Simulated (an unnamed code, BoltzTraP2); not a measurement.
# Ga2O3: band edges, effective masses and transport

How do electrons and holes move in Ga2O3? Find the band edges, their curvature and the transport coefficients against doping.

Main program and level: unnamed code; DFT PBEsol, scalar-relativistic, plane waves, PAW.

**Measured values to reproduce.**

For Ga2O3, monoclinic beta (nominally undoped (-201) EFG wafer, 0.65 mm thick, 300 K), “Theoretical and experimental investigation of optical absorption anisotropy in beta-Ga2O3” (2015, arxiv:1511.02601) gives, by polarised optical absorption, Tauc extrapolation: band gap (optical absorption edge, E parallel to [102]) 4.52 eV [Absorption onset of a 0.65 mm thick n-type (-201) wafer, a different sample from the E||c …].

For Ga2O3, beta, monoclinic (bulk crystal), “Cd acceptors in Ga2O3, an atomistic view” (2019, arxiv:1908.09569) quotes earlier work: effective mass (electron, conduction band minimum at Gamma) 0.28 m_e [literature value quoted in passing in the theory part; direction and method not stated].

Report form: the programs' logs are mostly left out.

**1. The starting structure**

The structure is monoclinic, space group C2/m (No. 12). Conventional cell: a = 12.214 Å, b = 3.037 Å, c = 5.798 Å, α = 90.00°, β = 103.83°, γ = 90.00°. Nearest to Ga lie 4 O at 1.83 to 1.86 Å. Nearest to Ga lie 6 O at 1.94 to 2.07 Å. Nearest to O lie 3 Ga at 1.83 to 1.94 Å. O has 4 Ga at 1.86 to 2.07 Å nearest. Nearest to O lie 3 Ga at 1.83 to 1.94 Å. Farther neighbours and most contacts between anions are not listed.

Coordinates:

```cif
data_structure
_symmetry_space_group_name_H-M 'C2/m'
_symmetry_Int_Tables_number 12
_cell_length_a 12.2140
_cell_length_b 3.0371
_cell_length_c 5.7981
_cell_angle_alpha 90.000
_cell_angle_beta 103.830
_cell_angle_gamma 90.000
_cell_volume 208.85
loop_
_atom_site_label
_atom_site_type_symbol
_atom_site_symmetry_multiplicity
_atom_site_Wyckoff_symbol
_atom_site_fract_x
_atom_site_fract_y
_atom_site_fract_z
_atom_site_occupancy
Ga1 Ga 4 i 0.09050 0.00000 0.79460 1
Ga2 Ga 4 i 0.15866 0.50000 0.31402 1
O1 O 4 i 0.16450 0.00000 0.10980 1
O2 O 4 i 0.17330 0.00000 0.56320 1
O3 O 4 i 0.49590 0.00000 0.25660 1
```

**2. A first look on a coarse mesh**

A coarse mesh with broad smearing shows cheaply whether there is a gap and how far the cell is from rest. The later settings follow from it.

input.yaml reads:

```yaml
crystal:
  lattice:
    - [6.107, -1.51855, 0.0]
    - [6.107, 1.51855, 0.0]
    - [-1.385989, 0.0, 5.630009]
  atoms:
    - { symbol: Ga, position: [0.0905, 0.0905, 0.7946] }
    - { symbol: Ga, position: [0.9095, 0.9095, 0.2054] }
    - { symbol: Ga, position: [0.65866, 0.65866, 0.31402] }
    - { symbol: Ga, position: [0.34134, 0.34134, 0.68598] }
    - { symbol: O, position: [0.1645, 0.1645, 0.1098] }
    - { symbol: O, position: [0.8355, 0.8355, 0.8902] }
    - { symbol: O, position: [0.1733, 0.1733, 0.5632] }
    - { symbol: O, position: [0.8267, 0.8267, 0.4368] }
    - { symbol: O, position: [0.4959, 0.4959, 0.2566] }
    - { symbol: O, position: [0.5041, 0.5041, 0.7434] }
kpoints:
  mp_grid: { grid: [6, 6, 4] }
hamiltonian:
  xc: pbesol
scf:
  occupations: { method: gaussian, width: 0.05 }
output:
  forces: true
  stress: true
  eigenvalues: true
```

The run is started by

```bash
> dft run input.yaml --threads 4 --pin off --max-ram 16384MiB --backend cpu --events-out ev --progress --plain --runs-dir out
```

Wall time 4.2 s (4 threads of Arm Neoverse V1, shared host); peak memory 0.55 GiB; 16 s of CPU time.

This step gave:

| Property | Result |
| --- | --- |
| free energy | -18341.8155 eV |
| pressure | 2.491 GPa |
| energy per atom | -1834.1815 eV |
| volume per atom | 10.44 Å³/atom |
| VBM k | -0.5, -0.5, -0.5 |
| CBM k | 0, 0, 0 |
| gap on the ground-state mesh | 2.344 eV |
| direct gap on the ground-state mesh | 2.355 eV |

Force by atom:

| atom | x (eV/Å) | y (eV/Å) | z (eV/Å) | size |
| --- | --- | --- | --- | --- |
| Ga1 | 0.058 | 0.000 | 0.062 | 0.085 |
| Ga2 | -0.058 | 0.000 | -0.062 | 0.085 |
| Ga3 | -0.016 | 0.000 | 0.056 | 0.059 |
| Ga4 | 0.016 | 0.000 | -0.056 | 0.059 |
| O5 | 0.087 | 0.000 | -0.044 | 0.098 |
| O6 | -0.087 | 0.000 | 0.044 | 0.098 |
| O7 | 0.023 | 0.000 | -0.059 | 0.063 |
| O8 | -0.023 | 0.000 | 0.059 | 0.063 |
| O9 | 0.117 | 0.000 | 0.027 | 0.120 |
| O10 | -0.117 | 0.000 | -0.027 | 0.120 |

The cell starts compressed (2.5 GPa), and the mesh shows a gap of 2.34 eV.

**3. The cell as tabulated**

The cell keeps its given size, so that the results do not carry the functional's error in volume. The ions relax in it.

Edit input.yaml of step 2 so:

```diff
@@ -17,3 +17,3 @@
 kpoints:
-  mp_grid: { grid: [6, 6, 4] }
+  mp_grid: { grid: [10, 10, 6] }
 hamiltonian:
@@ -21,3 +21,3 @@
 scf:
-  occupations: { method: gaussian, width: 0.05 }
+  occupations: { method: gaussian, width: 0.02 }
 output:
@@ -26 +26,10 @@
   eigenvalues: true
+  populations: true
+  write_density: true
+  write_potential: true
+  elf: true
+  volumetric_format: npy
+relax:
+  adjacent_minimum: "off"
+  f_tol: 0.001
+  max_steps: 60
```

Wall time 1.7 min (4 threads); peak memory 0.95 GiB; 6.8 min of CPU time.

Step by step:

| step | energy less that of the first step (eV) | largest force component (eV/Å) |
| --- | --- | --- |
| 1 | 0.0000 | 0.1174 |
| 2 | -0.0026 | 0.0731 |
| 3 | -0.0038 | 0.0226 |
| 4 | -0.0039 | 0.0098 |
| 5 | -0.0040 | 0.0113 |
| 6 | -0.0040 | 0.0009 |
| 7 | -0.0040 | 0.0009 |

The run keeps the 4 symmetry operations that it works with, so distortions that break them were not tested.

The atoms that moved most (Å):

| atom | dx | dy | dz | length |
| --- | --- | --- | --- | --- |
| O5 | 0.027 | 0.000 | -0.001 | 0.027 |
| O6 | -0.027 | 0.000 | 0.001 | 0.027 |
| O10 | -0.006 | 0.000 | 0.008 | 0.010 |
| O9 | 0.006 | 0.000 | -0.008 | 0.010 |
| O7 | -0.004 | 0.000 | -0.009 | 0.009 |
| O8 | 0.004 | 0.000 | 0.009 | 0.009 |
| Ga1 | 0.006 | 0.000 | 0.006 | 0.008 |
| Ga2 | -0.006 | 0.000 | -0.006 | 0.008 |

Final coordinates:

```cif
data_structure
_symmetry_space_group_name_H-M 'P 1'
_symmetry_Int_Tables_number 1
_cell_length_a 6.2930
_cell_length_b 6.2930
_cell_length_c 5.7981
_cell_angle_alpha 103.414
_cell_angle_beta 103.414
_cell_angle_gamma 27.928
_cell_volume 104.42
loop_
_atom_site_label
_atom_site_type_symbol
_atom_site_fract_x
_atom_site_fract_y
_atom_site_fract_z
_atom_site_occupancy
Ga1 Ga 0.09108 0.09108 0.79558 1
Ga2 Ga 0.90892 0.90892 0.20442 1
Ga3 Ga 0.65888 0.65888 0.31420 1
Ga4 Ga 0.34112 0.34112 0.68580 1
O5 O 0.16668 0.16668 0.10964 1
O6 O 0.83332 0.83332 0.89036 1
O7 O 0.17283 0.17283 0.56165 1
O8 O 0.82717 0.82717 0.43835 1
O9 O 0.49621 0.49621 0.25510 1
O10 O 0.50379 0.50379 0.74490 1
```

Numbers from this step:

| Quantity | Value |
| --- | --- |
| free energy | -18341.8202 eV |
| pressure | 1.915 GPa |
| energy per atom | -1834.1820 eV |
| VBM k | 0.4, -0.5, -0.5 |
| gap on the ground-state mesh | 2.306 eV |
| direct gap on the ground-state mesh | 2.331 eV |

ELF in the ac plane of the conventional cell at fractional y = 0.000, with atoms of Ga and O within 0.2 Å of it. It is the smooth field of the valence electrons, not physical close to the nuclei.

Values, 9 rows by 16 columns, each cell a mean:
```
0.10 0.21 0.37 0.24 0.04 0.07 0.07 0.21 0.44 0.19 0.04 0.10 0.71 0.64 0.66 0.11
0.14 0.06 0.13 0.12 0.09 0.14 0.17 0.66 0.73 0.45 0.06 0.15 0.73 0.70 0.48 0.07
0.15 0.11 0.42 0.57 0.18 0.04 0.19 0.70 0.64 0.38 0.04 0.04 0.25 0.29 0.10 0.05
0.10 0.35 0.65 0.71 0.24 0.09 0.18 0.59 0.53 0.11 0.05 0.05 0.16 0.47 0.31 0.04
0.04 0.42 0.74 0.60 0.14 0.11 0.06 0.10 0.16 0.09 0.12 0.14 0.59 0.66 0.58 0.08
0.05 0.14 0.33 0.14 0.03 0.04 0.10 0.58 0.75 0.29 0.07 0.14 0.69 0.68 0.39 0.14
0.07 0.10 0.40 0.45 0.11 0.03 0.29 0.65 0.64 0.31 0.05 0.13 0.38 0.37 0.09 0.13
0.07 0.43 0.66 0.77 0.30 0.04 0.29 0.74 0.69 0.20 0.14 0.09 0.07 0.15 0.07 0.14
0.07 0.52 0.71 0.72 0.15 0.03 0.08 0.25 0.15 0.05 0.06 0.03 0.27 0.54 0.35 0.12
```
Columns run along a (12.2 Å), rows up along c (5.8 Å), edges of the conventional cell, whose origin can differ from the input's. Atoms in or near the plane, at fractional coordinates: Ga at (0.09, 0.80), Ga at (0.91, 0.20), Ga at (0.66, 0.31), Ga at (0.34, 0.69), O at (0.17, 0.11), O at (0.83, 0.89), O at (0.17, 0.56), O at (0.83, 0.44), O at (0.50, 0.26), O at (0.50, 0.74).

Electrostatic potential energy in the ac plane of the conventional cell at fractional y = 0.000, with atoms of Ga and O within 0.2 Å of it. With pseudopotentials it is smooth inside the atoms' cores, unlike the true potential.

Ten even steps from '0' (-35 eV) to '9' (15 eV), each cell a mean:
```
9876678999999999999999999994116999
8644458999988899988999999971006999
7544458999765688523899999972038999
7444458997544476101799999997689999
7444577886444465003899999999999999
8766631485444478558999999999999999
9888400286444689999999999999889999
9999400488767899999999888984238999
9999745899999999999987556860017999
9999999999999999988974444750037778
8999999999999998314754444785565457
8999998999999984002754445899754445
8999843699999984015864457998644445
9999400499999997569987789998644447
9998200599999999999999999999754568
9998525999999999999999999999667889
```
Columns run along a (12.2 Å; values clipped at the 3rd and 97th percentile), rows up along c (5.8 Å), edges of the conventional cell, whose origin can differ from the input's. Atoms in or near the plane, at fractional coordinates: Ga at (0.09, 0.80), Ga at (0.91, 0.20), Ga at (0.66, 0.31), Ga at (0.34, 0.69), O at (0.17, 0.11), O at (0.83, 0.89), O at (0.17, 0.56), O at (0.83, 0.44), O at (0.50, 0.26), O at (0.50, 0.74).

Valence density in the ac plane of the conventional cell at fractional y = 0.000, with atoms of Ga and O within 0.2 Å of it. It is the smooth field of the valence electrons, not physical close to the nuclei.

Values in e/Å³, 9 rows by 16 columns, each cell a mean:
```
 0  1  1  0  0  0  0  0  0  0  0  0  1  5  1  0
 1 23  2  0  0  1  1  1  3  0  0  0  1  4  1  0
 1  6  1  1  1 23  2  3  4  0  0  0  0  0  0  0
 0  0  4  3  1  6  1  1  1  0  0  0  0  1  0  0
 0  0  3  2  0  0  0  0  0  0  0  0  1  5  1  0
 0  0  0  0  0  0  0  1  1  1 12  3  2  4  1  0
 0  0  1  0  0  0  0  4  5  1 16  2  0  1 12  3
 0  0  4  3  0  0  0  2  1  0  0  0  0  1 16  2
 0  1  4  1  0  0  0  0  0  0  0  0  0  1  1  0
```
Columns run along a (12.2 Å), rows up along c (5.8 Å), edges of the conventional cell, whose origin can differ from the input's. Atoms in or near the plane, at fractional coordinates: Ga at (0.09, 0.80), Ga at (0.91, 0.20), Ga at (0.66, 0.31), Ga at (0.34, 0.69), O at (0.17, 0.11), O at (0.83, 0.89), O at (0.17, 0.56), O at (0.83, 0.44), O at (0.50, 0.26), O at (0.50, 0.74).

**4. Band mesh and path**

A mesh of 12×12×8 points at fixed density shows where the extrema lie and feeds the interpolation.

input.yaml reads:

```yaml
crystal:
  lattice:
    - [6.107, -1.51855, 0.0]
    - [6.107, 1.51855, 0.0]
    - [-1.385989, 0.0, 5.630009]
  atoms:
    - { symbol: Ga, position: [0.0910826323, 0.0910826323, 0.795580309] }
    - { symbol: Ga, position: [0.9089173677, 0.9089173677, 0.204419691] }
    - { symbol: Ga, position: [0.6588755172, 0.6588755172, 0.3142034553] }
    - { symbol: Ga, position: [0.3411244828, 0.3411244828, 0.6857965447] }
    - { symbol: O, position: [0.1666836196, 0.1666836196, 0.1096435699] }
    - { symbol: O, position: [0.8333163804, 0.8333163804, 0.8903564301] }
    - { symbol: O, position: [0.1728286643, 0.1728286643, 0.5616547945] }
    - { symbol: O, position: [0.8271713357, 0.8271713357, 0.4383452055] }
    - { symbol: O, position: [0.4962133323, 0.4962133323, 0.2550998777] }
    - { symbol: O, position: [0.5037866677, 0.5037866677, 0.7449001223] }
kpoints:
  mp_grid: { grid: [10, 10, 6] }
  band_path:
    path:
      - [[0.0, 0.0, 0.0], [-0.2663944, 0.2663944, 0.0]]
      - [[-0.7336056, -0.2663944, 0.0], [-0.5, -0.5, 0.0], [0.0, 0.0, 0.0], [-0.5, -0.5, 0.5], [-0.74186107, -0.25813893, 0.5]]
      - [[-0.25813893, 0.25813893, 0.5], [0.0, 0.0, 0.5], [0.0, 0.0, 0.0]]
      - [[-0.5, 0.0, 0.5], [0.0, 0.0, 0.0], [-0.5, 0.0, 0.0]]
    npoints: 8
hamiltonian:
  xc: pbesol
scf:
  occupations: { method: gaussian, width: 0.01 }
  n_extra_bands: 16
output:
  eigenvalues: true
  boltztrap: { nscf_kmesh: [12, 12, 8] }
checkpoint:
  read: start.run
  write: ck
  compress: false
  write_wavefunctions: false
  write_every: 100000
```

Wall time 34 s (4 threads); peak memory 1.1 GiB.

Numbers from this step:

```
free energy : -18341.8203 eV
```

Electronic bands along the path, in eV, zero at the Fermi level of the run; v1 is the highest filled band, c1 the lowest empty one:

| point | v4 | v3 | v2 | v1 | c1 | c2 | c3 | c4 |
| --- | --- | --- | --- | --- | --- | --- | --- | --- |
| Γ | -1.84 | -1.65 | -1.45 | -1.18 | 1.15 | 4.44 | 5.46 | 5.53 |
| halfway | -2.25 | -1.89 | -1.79 | -1.20 | 3.66 | 5.08 | 5.83 | 6.67 |
| C | -2.02 | -1.93 | -1.65 | -1.28 | 4.53 | 5.21 | 5.67 | 5.88 |
| jump to C2 | -2.02 | -1.93 | -1.65 | -1.28 | 4.53 | 5.21 | 5.67 | 5.88 |
| halfway | -2.00 | -1.76 | -1.64 | -1.26 | 4.13 | 4.22 | 5.49 | 6.16 |
| Y2 | -1.85 | -1.83 | -1.57 | -1.32 | 3.36 | 3.59 | 4.53 | 5.31 |
| halfway | -1.85 | -1.83 | -1.75 | -1.24 | 2.03 | 4.27 | 5.00 | 5.46 |
| Γ | -1.84 | -1.65 | -1.45 | -1.18 | 1.15 | 4.44 | 5.46 | 5.53 |
| halfway | -1.87 | -1.76 | -1.68 | -1.25 | 2.39 | 4.42 | 5.25 | 5.55 |
| M2 | -1.82 | -1.76 | -1.74 | -1.17 | 3.96 | 4.06 | 5.02 | 5.31 |
| halfway | -2.07 | -2.00 | -1.81 | -1.28 | 5.06 | 5.16 | 5.93 | 6.27 |
| D | -2.28 | -2.09 | -2.03 | -1.80 | 5.71 | 5.76 | 6.42 | 6.79 |
| jump to D2 | -2.28 | -2.09 | -2.03 | -1.80 | 5.71 | 5.76 | 6.42 | 6.79 |
| halfway | -2.27 | -1.97 | -1.59 | -1.57 | 4.64 | 4.76 | 6.70 | 6.94 |
| A | -1.86 | -1.81 | -1.65 | -1.47 | 3.55 | 3.66 | 5.52 | 5.96 |
| halfway | -1.82 | -1.72 | -1.65 | -1.43 | 2.10 | 4.61 | 5.30 | 5.67 |
| Γ | -1.84 | -1.65 | -1.45 | -1.18 | 1.15 | 4.44 | 5.46 | 5.53 |
| jump to L2 | -2.25 | -2.25 | -1.91 | -1.82 | 5.68 | 5.70 | 6.58 | 6.76 |
| halfway | -2.22 | -2.02 | -1.58 | -1.46 | 3.91 | 5.25 | 6.15 | 6.77 |
| Γ | -1.84 | -1.65 | -1.45 | -1.18 | 1.15 | 4.44 | 5.46 | 5.53 |
| halfway | -2.22 | -1.93 | -1.69 | -1.20 | 3.50 | 5.03 | 5.75 | 6.77 |
| V2 | -1.93 | -1.89 | -1.63 | -1.28 | 4.39 | 5.26 | 5.99 | 6.27 |

On this path the gap is indirect, 2.30 eV, with the valence top between M2 and D and the conduction bottom at Γ. The least direct gap is 2.33 eV.

**5. Search between mesh points**

An extremum need not lie on a mesh point. Small steps around each candidate give slope and curvature, and a Newton step moves towards the true extremum.

input.yaml, the sections that differ from step 4:

```yaml
kpoints:
  mp_grid: { grid: [10, 10, 6] }
output:
  eigenvalues: true
  eigenstates:
    kpoints:
      - [0.416666667, -0.5, -0.5]
      - [0.484461851, -0.432204815, -0.515386177]
      - [0.399808901, -0.483142234, -0.5]
      - [0.416666667, -0.5, -0.4375]
      - [0.452684861, -0.440141324, -0.51087967]
      - [0.476525342, -0.463981806, -0.51087967]
      - [0.464605101, -0.452061565, -0.466685496]
      - [0.464605101, -0.452061565, -0.555073844]
      - [0.404746426, -0.488079759, -0.455805826]
      - [0.404746426, -0.488079759, -0.544194174]
      - [0.348871482, -0.567795185, -0.484613823]
      - [0.433524433, -0.516857766, -0.5]
      - [0.416666667, -0.5, -0.5625]
      - [0.380648473, -0.559858676, -0.48912033]
      - [0.356807991, -0.536018194, -0.48912033]
      - [0.368728232, -0.547938435, -0.533314504]
      - [0.368728232, -0.547938435, -0.444926156]
      - [0.428586907, -0.511920241, -0.544194174]
      - [0.428586907, -0.511920241, -0.455805826]
# crystal, hamiltonian, scf, checkpoint: as in step 4
```

Elapsed: 15 s, on 4 threads; peak memory 0.96 GiB; 58 s of CPU time.

**6. Search between mesh points**

input.yaml, the sections that differ from step 5:

```yaml
output:
  eigenvalues: true
  eigenstates:
    kpoints:
      - [0.450628885, -0.442222616, -0.513797663]
      - [0.47322728, -0.419624221, -0.518926388]
      - [0.445009629, -0.436603361, -0.513797663]
      - [0.450628885, -0.442222616, -0.49296433]
      - [0.462634949, -0.422269724, -0.51742422]
      - [0.470581777, -0.430216551, -0.51742422]
      - [0.466608363, -0.426243138, -0.502692828]
      - [0.466608363, -0.426243138, -0.532155611]
      - [0.446655471, -0.438249203, -0.499066272]
      - [0.446655471, -0.438249203, -0.528529054]
      - [0.42803049, -0.464821011, -0.508668937]
      - [0.45624814, -0.447841871, -0.513797663]
      - [0.450628885, -0.442222616, -0.534630996]
      - [0.43862282, -0.462175508, -0.510171106]
      - [0.430675993, -0.454228681, -0.510171106]
      - [0.434649406, -0.458202094, -0.524902498]
      - [0.434649406, -0.458202094, -0.495439715]
      - [0.454602298, -0.44619603, -0.528529054]
      - [0.454602298, -0.44619603, -0.499066272]
# crystal, kpoints, hamiltonian, scf, checkpoint: as in step 5
```

The job ended after 15 s (4 threads; peak memory 0.97 GiB).

**7. Effective masses**

Central differences along 13 directions give the curvature at each extremum. Two step lengths are used, which the caption names.

input.yaml, the sections that differ from step 6:

```yaml
output:
  eigenvalues: true
  eigenstates:
    kpoints:
      - [0.0, 0.0, 0.0]
      - [0.007775674, 0.007775674, -0.001764696]
      - [-0.001933478, 0.001933478, 0.0]
      - [0.0, 0.0, 0.00716835]
      - [0.004131056, 0.006865407, -0.001247829]
      - [0.006865407, 0.004131056, -0.001247829]
      - [0.005498232, 0.005498232, 0.00382096]
      - [0.005498232, 0.005498232, -0.006316617]
      [... 151 more points cut here ...]
# crystal, kpoints, hamiltonian, scf, checkpoint: as in step 6
```

Elapsed: 23 s, on 4 threads; peak memory 0.96 GiB.

This step gave:

| Property | Result |
| --- | --- |
| gap | 2.303 eV |
| least direct gap at the extrema | 2.331 eV |

Principal masses from central differences at 0.008 and 0.03 1/Å; none where several bands meet, where no mass tensor could be fitted or where the gap at the point is too small for a parabola. Band extrema:

| band | point | k1 | k2 | k3 | valleys in the zone | degeneracy | E - E_VBM (eV) | direct gap there (eV) | m1 (m_e) | m2 (m_e) | m3 (m_e) | DOS mass of one valley (m_e) | conductivity mass (m_e) | non-parabolicity (1/eV) |
| --- | --- | --- | --- | --- | --- | --- | --- | --- | --- | --- | --- | --- | --- | --- |
| conduction | Γ | 0 | 0 | 0 | 1 | 1 | 2.303 | 2.331 | 0.224 | 0.233 | 0.245 | 0.234 | 0.233 | - |
| valence | (-0.55,-0.45,0.5) | 0.4492 | -0.4477 | 0.4989 | 2 | 1 | 0 | 5.418 | 2.96 | 3.12 | 4.24 | 3.4 | 3.36 | - |
| valence | Γ | 0 | 0 | 0 | 1 | 1 | -0.0283 | 2.331 | - | - | - | - | - | - |

Cartesian directions of the cell. Directional masses, by row:

| band | point | branch from the edge | offset from the edge (eV) | m along 100 (m_e) | m along 010 (m_e) | m along 001 (m_e) | m along 110 (m_e) | m along 101 (m_e) | m along 011 (m_e) | m along 111 (m_e) |
| --- | --- | --- | --- | --- | --- | --- | --- | --- | --- | --- |
| conduction | Γ | 1 | 0 | 0.232 | 0.245 | 0.225 | 0.238 | 0.231 | 0.234 | 0.236 |
| valence | (-0.55,-0.45,0.5) | 1 | 0 | 2.94 | 3.11 | 4.24 | 3.03 | 3.65 | 3.51 | 3.47 |
| valence | Γ | 1 | 0 | 1.85 | - | 0.306 | 3.64 | 1.18 | 0.663 | 1.8 |

The refined gap is 2.303 eV, 4 meV under the value on the ground-state mesh, which misses an extremum.

(Continued in part 2 of 3.)

[Launcher and loader lines and one remark on files are left out of these logs.]

[Logs are printed without paths, hosts, clocks, repeated set-up lines and the standing remarks that a program may print on its own settings, such as how far it seeks lower states.]

[Hosts, paths, dates, database ids (printed as entryN), source tags and the programs' standing remarks are cut or masked in the printed files.]
